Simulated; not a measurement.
## Cost against accuracy in the optics of ZnCl2 (model structure)

How far do the settings move the optical read-outs of ZnCl2 (model structure)? The cell was made here by substitution or stacking, whether or not such a phase is known.

Method: DFT, PBE, plane-wave PAW, default files, scalar-relativistic, independent-particle optical response without local fields.

This is a report of a sequence of runs, with most program output left out.

**1. The structure**

The cell holds 3 atoms: 1 Zn and 2 Cl. Its edges and angles: a = 3.631 Å, b = 3.631 Å, c = 29.289 Å, α = 90.0°, β = 90.0°, γ = 60.0°. All Cd replaced by Zn in a single layer of CdCl2. Vacuum lies along c. The height across the vacuum is the one that the program set for its solve, not the one typed.

**2. Relaxation**

Spectra hang on bond lengths, so the cell is first brought to its minimum.

This step: DFT, PBE, plane-wave PAW, default files, scalar-relativistic, relaxation.

Contents of input.yaml:

```yaml
crystal:
  lattice:
    - [3.63094828, 0.0, 0.0]
    - [1.81547414, 3.14449344, 0.0]
    - [0.0, 0.0, 18.91]
  atoms:
    - { symbol: Zn, position: [0.66666667, 0.66666667, 0.5] }
    - { symbol: Cl, position: [0.0, 0.0, 0.5725656] }
    - { symbol: Cl, position: [0.33333333, 0.33333333, 0.4274344] }
  periodic: [true, true, false]
kpoints:
  mp_grid: { grid: [8, 8, 1] }
scf:
  occupations: { method: fermi_dirac, width: 0.05 }
hamiltonian:
  xc: pbe
  pseudopotentials: { kind: paw }
output:
  forces: true
  stress: true
relax:
  f_tol: 0.02
  max_steps: 50
  cell: {}
```

The run is started by

```sh
$ dft run input.yaml --threads 4 --pin off --max-ram 8192MiB --backend cpu --events-out ev --progress --plain --runs-dir out
```

Run time: 4.3 s. Hardware: 4 threads of Intel Xeon Platinum 8488C (Sapphire Rapids), shared host; peak memory 0.65 GiB; 14 s of CPU time.

With the open boundary the program solves in a cell lengthened to 29.3 Å along the normal; volumes below are of that cell.

Relaxation path:

```csv
step,energy less that of the first step (eV),largest force component (eV/Å),volume (Å³)
1,0.0000,0.1119,334.41
2,-0.0035,0.0101,332.34
3,-0.0046,0.0110,329.64
4*,-0.0044,0.0111,329.64
```

Relaxation steps marked * repeat the geometry before them on a plane-wave basis chosen anew for their cell, so energy and pressure can jump there.

The run keeps the 12 symmetry operations that it works with, so distortions that break them were not tested.

```
cell as run  before  after  change
      a (Å)   3.631  3.605  -0.7 %
      b (Å)   3.631  3.605  -0.7 %
```

Final coordinates:

```cif
data_structure
_symmetry_space_group_name_H-M 'P 1'
_symmetry_Int_Tables_number 1
_cell_length_a 3.6050
_cell_length_b 3.6050
_cell_length_c 29.2889
_cell_angle_alpha 90.000
_cell_angle_beta 90.000
_cell_angle_gamma 60.000
_cell_volume 329.64
loop_
_atom_site_label
_atom_site_type_symbol
_atom_site_fract_x
_atom_site_fract_y
_atom_site_fract_z
_atom_site_occupancy
Zn1 Zn 0.66667 0.66667 0.32282 1
Cl2 Cl 0.00000 0.00000 0.36942 1
Cl3 Cl 0.33333 0.33333 0.27622 1
```

The relaxation ends with a largest force component of 0.011 eV/Å.

**3. Spectrum**

The spectrum is a sum over vertical transitions between filled and empty bands at the fixed density, so many empty bands are needed.

This step: DFT, PBE, plane-wave PAW, default files, scalar-relativistic, independent-particle optical response without local fields.

Contents of input.yaml:

```yaml
crystal:
  lattice:
    - [3.605006651, 0.0, 0.0]
    - [1.8025033255, 3.1220273406, 0.0]
    - [0.0, 0.0, 17.73]
  atoms:
    - { symbol: Zn, position: [0.6666666667, 0.6666666667, 0.5] }
    - { symbol: Cl, position: [0.0, 0.0, 0.5769770589] }
    - { symbol: Cl, position: [0.3333333333, 0.3333333333, 0.4230229411] }
kpoints:
  mp_grid: { grid: [9, 9, 1] }
scf:
  occupations: { method: fixed }
hamiltonian:
  xc: pbe
  pseudopotentials: { kind: paw }
output:
  optics:
    e_range: [0, 20]
    de: 0.05
    sigma: 0.15
    nscf_kmesh: { grid: [15, 15, 1] }
    bands: { spectra_wanted_up_to: 20 }
```

Elapsed: 13 s, on 4 threads; peak memory 1.1 GiB.

Read-outs, printed or worked out from the files:

| Item | Value |
| --- | --- |
| static polarisability along x | 1.437 Å |
| onset (0.5 % absorbance, or the direct gap if higher) | 4.736 eV |
| strongest absorbance peak | 7.585 eV |
| peak absorbance | 18.85 % |
| least direct gap on the mesh | 4.479 eV |
| bands summed | 68 |
| spectra valid up to | 26.07 eV |
| program's estimate of the k-sum error in Im epsilon | 0.05 % |
| electrons in the f-sum | 14.35 |

The absorbance of the free sheet, E ∥ x or y has structure finer than the step of the table below, so its rows give means over 1 eV, whole bins alone (the curve runs from 0 to 20 eV). Peaks (eV: height): 6.3: 14.9, 7.6: 18.8, 9.2: 13.5, 10.2: 15.7, 11.2: 14.1, 12.7: 10.1.

Table of absorbance of the free sheet, E ∥ x or y by photon energy; means over each step:

photon energy (eV), absorbance of the free sheet, E ∥ x or y (%) and a bar from the least value:
```
        3        0.0 
        4        0.0 
        5        2.1 #####
        6        7.2 #################
        7       10.5 ##########################
        8       11.9 #############################
        9        9.6 #######################
       10       12.3 ##############################
       11       11.8 #############################
       12        8.9 ######################
       13        8.4 #####################
       14        6.2 ###############
       15        5.9 ##############
       16        4.1 ##########
       17        4.2 ##########
       18        3.2 ########
       19        3.3 ########
```

**4. Coarser mesh, 6×6×1**

A change of the response mesh tests the sum over the zone.

Changes to input.yaml since step 3:

```diff
@@ -21,3 +21,3 @@
     sigma: 0.15
-    nscf_kmesh: { grid: [15, 15, 1] }
+    nscf_kmesh: { grid: [6, 6, 1] }
     bands: { spectra_wanted_up_to: 20 }
```

Run time: 5.3 s. Hardware: 4 threads; peak memory 0.74 GiB.

Numbers from this step:

```
spectra valid up to                                 : 26.06 eV
program's estimate of the k-sum error in Im epsilon : 0.09 %
electrons in the f-sum                              : 14.36
```

The absorbance of the free sheet has structure finer than the step of the table below, so its rows give means over 1 eV, whole bins alone (the curve runs from 0 to 20 eV). Peaks (eV: height): base run 6.3: 14.9, 7.6: 18.8, 9.2: 13.5, 10.2: 15.7, 11.2: 14.1, 12.7: 10.1; coarser mesh, 6×6×1 6.3: 14.9, 7.6: 18.8, 9.2: 13.5, 10.2: 15.7, 11.2: 14.1, 12.7: 10.1.

The runs together. Absorbance of the free sheet against photon energy; means over each step:

```
photon energy (eV)  base run (%)  coarser mesh, 6×6×1 (%)
                 3             0                        0
                 4       0.00551                  0.00556
                 5          2.05                     2.05
                 6          7.17                     7.17
                 7          10.5                     10.5
                 8          11.9                     11.9
                 9          9.61                     9.61
                10          12.3                     12.3
                11          11.8                     11.8
                12          8.86                     8.86
                13          8.42                     8.42
                14          6.17                     6.17
                15          5.92                     5.92
                16          4.08                     4.08
                17          4.18                     4.18
                18          3.19                     3.19
                19          3.28                     3.28
```

The static polarisability stays at 1.44 Å, the least direct gap stays at 4.48 eV, the onset stays at 4.74 eV and the strongest peak stays at 7.58 eV, in 41 % of the base run's time.

**5. Scissors of 1 eV**

A scissors shift moves all empty bands up rigidly, as a cheap stand-in for the quasiparticle correction.

Changes to input.yaml since step 4:

```diff
@@ -21,3 +21,4 @@
     sigma: 0.15
-    nscf_kmesh: { grid: [6, 6, 1] }
+    scissors: 1.0
+    nscf_kmesh: { grid: [15, 15, 1] }
     bands: { spectra_wanted_up_to: 20 }
```

It took 12 s on 4 threads; peak memory 1 GiB.

This step gave:

```
static polarisability along x                         : 1.286 Å
onset (0.5 % absorbance, or the direct gap if higher) : 5.714 eV
strongest absorbance peak                             : 8.584 eV
peak absorbance                                       : 20.76 %
least direct gap on the mesh                          : 5.479 eV
bands summed                                          : 63
spectra valid up to                                   : 26.14 eV
program's estimate of the k-sum error in Im epsilon   : 0.05 %
electrons in the f-sum                                : 14.20
```

The absorbance of the free sheet has structure finer than the step of the table below, so its rows give means over 1 eV, whole bins alone (the curve runs from 0 to 20 eV). Peaks (eV: height): base run 6.3: 14.9, 7.6: 18.8, 9.2: 13.5, 10.2: 15.7, 11.2: 14.1, 12.7: 10.1; scissors of 1 eV 7.3: 16.9, 8.6: 20.7, 10.2: 14.7, 11.2: 16.9, 12.2: 15.2, 13.7: 10.8.

The runs together. The absorbance of the free sheet by photon energy; means over each step:

```csv
photon energy (eV),base run (%),scissors of 1 eV (%)
3,0,0
4,0.00551,0
5,2.05,0.00675
6,7.17,2.43
7,10.5,8.19
8,11.9,11.8
9,9.61,13.1
10,12.3,10.5
11,11.8,13.4
12,8.86,12.8
13,8.42,9.52
14,6.17,9.01
15,5.92,6.58
16,4.08,6.28
17,4.18,4.32
18,3.19,4.41
19,3.28,3.36
```

The static polarisability goes from 1.44 to 1.29 Å, the least direct gap goes from 4.48 to 5.48 eV, the onset goes from 4.74 to 5.71 eV and the strongest peak goes from 7.58 to 8.58 eV, at about the same cost.

**6. Another setting tried**

In this try the input is made faulty on purpose, to show what that does.

Changes to input.yaml since step 5:

```diff
@@ -13,2 +13,3 @@
   occupations: { method: fixed }
+  max_iter: 60
 hamiltonian:
@@ -20,4 +21,3 @@
     de: 0.05
-    sigma: 0.15
-    scissors: 1.0
+    sigma: 1.5
     nscf_kmesh: { grid: [15, 15, 1] }
```

Wall time 13 s (4 threads); peak memory 1.1 GiB; 48 s of CPU time.

The run finished. A setting was moved off its sound value on purpose, so it serves as a test and not as the result.

The fault put into the input: lines several electronvolts wide (output.optics.sigma = 1.5).

The base run's input doesn't have this fault.

The static polarisability goes from 1.44 to 1.46 Å, the least direct gap stays at 4.48 eV and the strongest peak, at 7.58 eV before, now lies at 10.5 eV (another peak of like height takes the lead), at about the same cost. The lines are 1.5 eV wide here and 0.15 eV there, which moves peaks by itself.

The absorbance of the free sheet has structure finer than the step of the table below, so its rows give means over 0.5 eV, whole bins alone (the curve runs from 0 to 20 eV). Peaks (eV: height): sound run 6.35: 14.9, 7.60: 18.8, 9.25: 13.5, 10.25: 15.7, 11.25: 14.1, 12.65: 10.1; this run 10.45: 11.5.

The runs together. The absorbance of the free sheet by photon energy; means over each step:

| photon energy (eV) | sound run (%) | this run (%) |
| --- | --- | --- |
| 1.5 | 0 | 9.4e-4 |
| 2.0 | 0 | 0.00545 |
| 2.5 | 0 | 0.0248 |
| 3.0 | 0 | 0.0905 |
| 3.5 | 0 | 0.272 |
| 4.0 | 7.1e-5 | 0.683 |
| 4.5 | 0.131 | 1.46 |
| 5.0 | 2.31 | 2.71 |
| 5.5 | 3.53 | 4.41 |
| 6.0 | 5.57 | 6.37 |
| 6.5 | 12.0 | 8.28 |
| 7.0 | 8.79 | 9.80 |
| 7.5 | 16.1 | 10.7 |
| 8.0 | 11.5 | 11.0 |
| 8.5 | 6.83 | 10.9 |
| 9.0 | 9.58 | 10.9 |
| 9.5 | 10.9 | 11.1 |
| 10.0 | 12.7 | 11.3 |
| 10.5 | 13.0 | 11.5 |
| 11.0 | 11.2 | 11.3 |
| 11.5 | 12.0 | 10.7 |
| 12.0 | 7.97 | 9.96 |
| 12.5 | 9.23 | 9.13 |
| 13.0 | 7.81 | 8.32 |
| 13.5 | 8.03 | 7.58 |
| 14.0 | 5.51 | 6.89 |
| 14.5 | 6.36 | 6.25 |
| 15.0 | 6.28 | 5.66 |
| 15.5 | 4.09 | 5.12 |
| 16.0 | 4.13 | 4.66 |
| 16.5 | 3.92 | 4.29 |
| 17.0 | 4.45 | 4.01 |
| 17.5 | 3.71 | 3.77 |
| 18.0 | 3.06 | 3.57 |
| 18.5 | 3.29 | 3.40 |
| 19.0 | 3.40 | 3.27 |
| 19.5 | 3.06 | 3.16 |

**7. Settings drawn wide**

A setting or two is moved away from the usual value to see whether the spectrum cares.

This step: DFT, revPBE, plane-wave PAW, default files, scalar-relativistic, independent-particle optical response without local fields.

Changes to input.yaml since step 6:

```diff
@@ -12,6 +12,5 @@
 scf:
-  occupations: { method: fixed }
-  max_iter: 60
+  occupations: { method: tetrahedron_uncorrected }
 hamiltonian:
-  xc: pbe
+  xc: revpbe
   pseudopotentials: { kind: paw }
@@ -21,3 +20,3 @@
     de: 0.05
-    sigma: 1.5
+    sigma: 0.15
     nscf_kmesh: { grid: [15, 15, 1] }
```

Elapsed: 13 s, on 4 threads; peak memory 1.1 GiB.

Numbers from this step:

| Item | Value |
| --- | --- |
| static polarisability along x | 1.399 Å |
| onset (0.5 % absorbance, or the direct gap if higher) | 4.858 eV |
| strongest absorbance peak | 7.716 eV |
| peak absorbance | 18.62 % |
| least direct gap on the mesh | 4.601 eV |
| bands summed | 68 |
| spectra valid up to | 26.02 eV |
| electrons in the f-sum | 14.35 |

The absorbance of the free sheet has structure finer than the step of the table below, so its rows give means over 0.5 eV, whole bins alone (the curve runs from 0 to 20 eV). Peaks (eV: height): base run 6.35: 14.9, 7.60: 18.8, 9.25: 13.5, 10.25: 15.7, 11.25: 14.1, 12.65: 10.1; settings drawn wide 6.40: 14.8, 7.70: 18.6, 9.35: 13.5, 10.30: 16.0, 11.35: 14.0, 12.70: 10.4.

The runs together. The absorbance of the free sheet by photon energy; means over each step:

| photon energy (eV) | base run (%) | settings drawn wide (%) |
| --- | --- | --- |
| 4.0 | 7.1e-5 | 0 |
| 4.5 | 0.131 | 0.0453 |
| 5.0 | 2.31 | 1.64 |
| 5.5 | 3.53 | 3.44 |
| 6.0 | 5.57 | 4.26 |
| 6.5 | 12.0 | 12.1 |
| 7.0 | 8.79 | 8.73 |
| 7.5 | 16.1 | 14.0 |
| 8.0 | 11.5 | 13.4 |
| 8.5 | 6.83 | 7.12 |
| 9.0 | 9.58 | 8.77 |
| 9.5 | 10.9 | 11.2 |
| 10.0 | 12.7 | 11.9 |
| 10.5 | 13.0 | 13.7 |
| 11.0 | 11.2 | 10.7 |
| 11.5 | 12.0 | 12.7 |
| 12.0 | 7.97 | 8.42 |
| 12.5 | 9.23 | 9.24 |
| 13.0 | 7.81 | 8.01 |
| 13.5 | 8.03 | 8.25 |
| 14.0 | 5.51 | 5.82 |
| 14.5 | 6.36 | 6.41 |
| 15.0 | 6.28 | 6.54 |
| 15.5 | 4.09 | 4.27 |
| 16.0 | 4.13 | 4.36 |
| 16.5 | 3.92 | 4.00 |
| 17.0 | 4.45 | 4.62 |
| 17.5 | 3.71 | 3.67 |
| 18.0 | 3.06 | 3.17 |
| 18.5 | 3.29 | 3.30 |
| 19.0 | 3.40 | 3.48 |
| 19.5 | 3.06 | 3.03 |

The static polarisability goes from 1.44 to 1.40 Å, the least direct gap goes from 4.48 to 4.60 eV, the onset goes from 4.74 to 4.86 eV and the strongest peak goes from 7.58 to 7.72 eV, at about the same cost.

**8. Uniaxial strain, x -2.0 %**

How does the response follow a deformation of the cell?

This step: DFT, PBE, plane-wave PAW, default files, scalar-relativistic, independent-particle optical response without local fields.

Contents of input.yaml:

```yaml
crystal:
  lattice:
    - [3.532906518, 0.0, 0.0]
    - [1.766453259, 3.1220273406, 0.0]
    - [0.0, 0.0, 17.73]
  atoms:
    - { symbol: Zn, position: [0.6666666667, 0.6666666667, 0.5] }
    - { symbol: Cl, position: [0.0, 0.0, 0.5769770589] }
    - { symbol: Cl, position: [0.3333333333, 0.3333333333, 0.4230229411] }
kpoints:
  mp_grid: { grid: [9, 9, 1] }
scf:
  occupations: { method: fixed }
hamiltonian:
  xc: pbe
  pseudopotentials: { kind: paw }
output:
  optics:
    e_range: [0, 20]
    de: 0.05
    sigma: 0.15
    nscf_kmesh: { grid: [16, 16, 1] }
    bands: { spectra_wanted_up_to: 20 }
```

The job ended after 26 s (4 threads; peak memory 1.4 GiB; 1.7 min of CPU time).

Read-outs, printed or worked out from the files:

* static polarisability along x: 1.439 Å
* onset (0.5 % absorbance, or the direct gap if higher): 4.834 eV
* strongest absorbance peak: 7.601 eV
* peak absorbance: 18.09 %
* least direct gap on the mesh: 4.541 eV
* bands summed: 67
* spectra valid up to: 26.04 eV
* program's estimate of the k-sum error in Im epsilon: 0.04 %
* electrons in the f-sum: 14.36

The atoms keep their fractional positions in the strained cell; they aren't relaxed.

The static polarisability stays at 1.44 Å, the least direct gap goes from 4.48 to 4.54 eV, the onset goes from 4.74 to 4.83 eV and the strongest peak goes from 7.58 to 7.60 eV, at 2.0 times the base run's time.

**9. The ladder**

Missteps, static runs and runs along another axis are left out of this table.

Times are for 4 threads of Intel Xeon Platinum 8488C (Sapphire Rapids), shared host. Results by setting:

```
no.                        run  static polarisability along x (Å)  least direct gap on the mesh (eV)  onset (0.5 % absorbance, or the direct gap if higher) (eV)  strongest absorbance peak (eV)   time  memory (GiB)
  1                   spectrum                              1.437                              4.479                                                       4.736                           7.585   13 s           1.1
  2        coarser mesh, 6×6×1                              1.437                              4.479                                                       4.736                           7.585  5.3 s          0.74
  3           scissors of 1 eV                              1.286                              5.479                                                       5.714                           8.584   12 s           1.0
  4        settings drawn wide                              1.399                              4.601                                                       4.858                           7.716   13 s           1.1
  5  uniaxial strain, x -2.0 %                              1.439                              4.541                                                       4.834                           7.601   26 s           1.4
```

**10. What came out**

```
static polarisability along x                         : 1.44 Å
onset (0.5 % absorbance, or the direct gap if higher) : 4.74 eV
strongest absorbance peak                             : 7.58 eV
peak absorbance                                       : 18.9 %
```

The static polarisability, missteps apart, moves most in “scissors of 1 eV” (-11 %) and “settings drawn wide” (-3 %). It changes by under 1 % in “uniaxial strain, x -2.0 %” and “coarser mesh, 6×6×1”. In the base run the highest peak of the absorbance is 18.9 % of normally incident light, at 7.58 eV (E ∥ x, up to 20 eV). Across the runs of step 9 the static polarisability along x runs from 1.29 Å (scissors of 1 eV) to 1.44 Å (uniaxial strain, x -2.0 %), while the wall time spans a factor of 4.9. Excitons and phonon-assisted transitions are missing, and so are local fields; PBE gaps are as a rule too small, which pulls the onset down and the polarisability up. In the base run ε includes the program's bounded estimate of what the bands above those summed add. In the base run the cell is 17.7 Å high, and the in-plane polarisability is (ε − 1) times that height over 4π; a run in another cell uses its own height.

[Logs are printed without paths, hosts, clocks, repeated set-up lines and the standing remarks that a program may print on its own settings, such as how far it seeks lower states.]

[Hosts, paths, dates, database ids (printed as entryN), source tags and the programs' standing remarks are cut or masked in the printed files.]
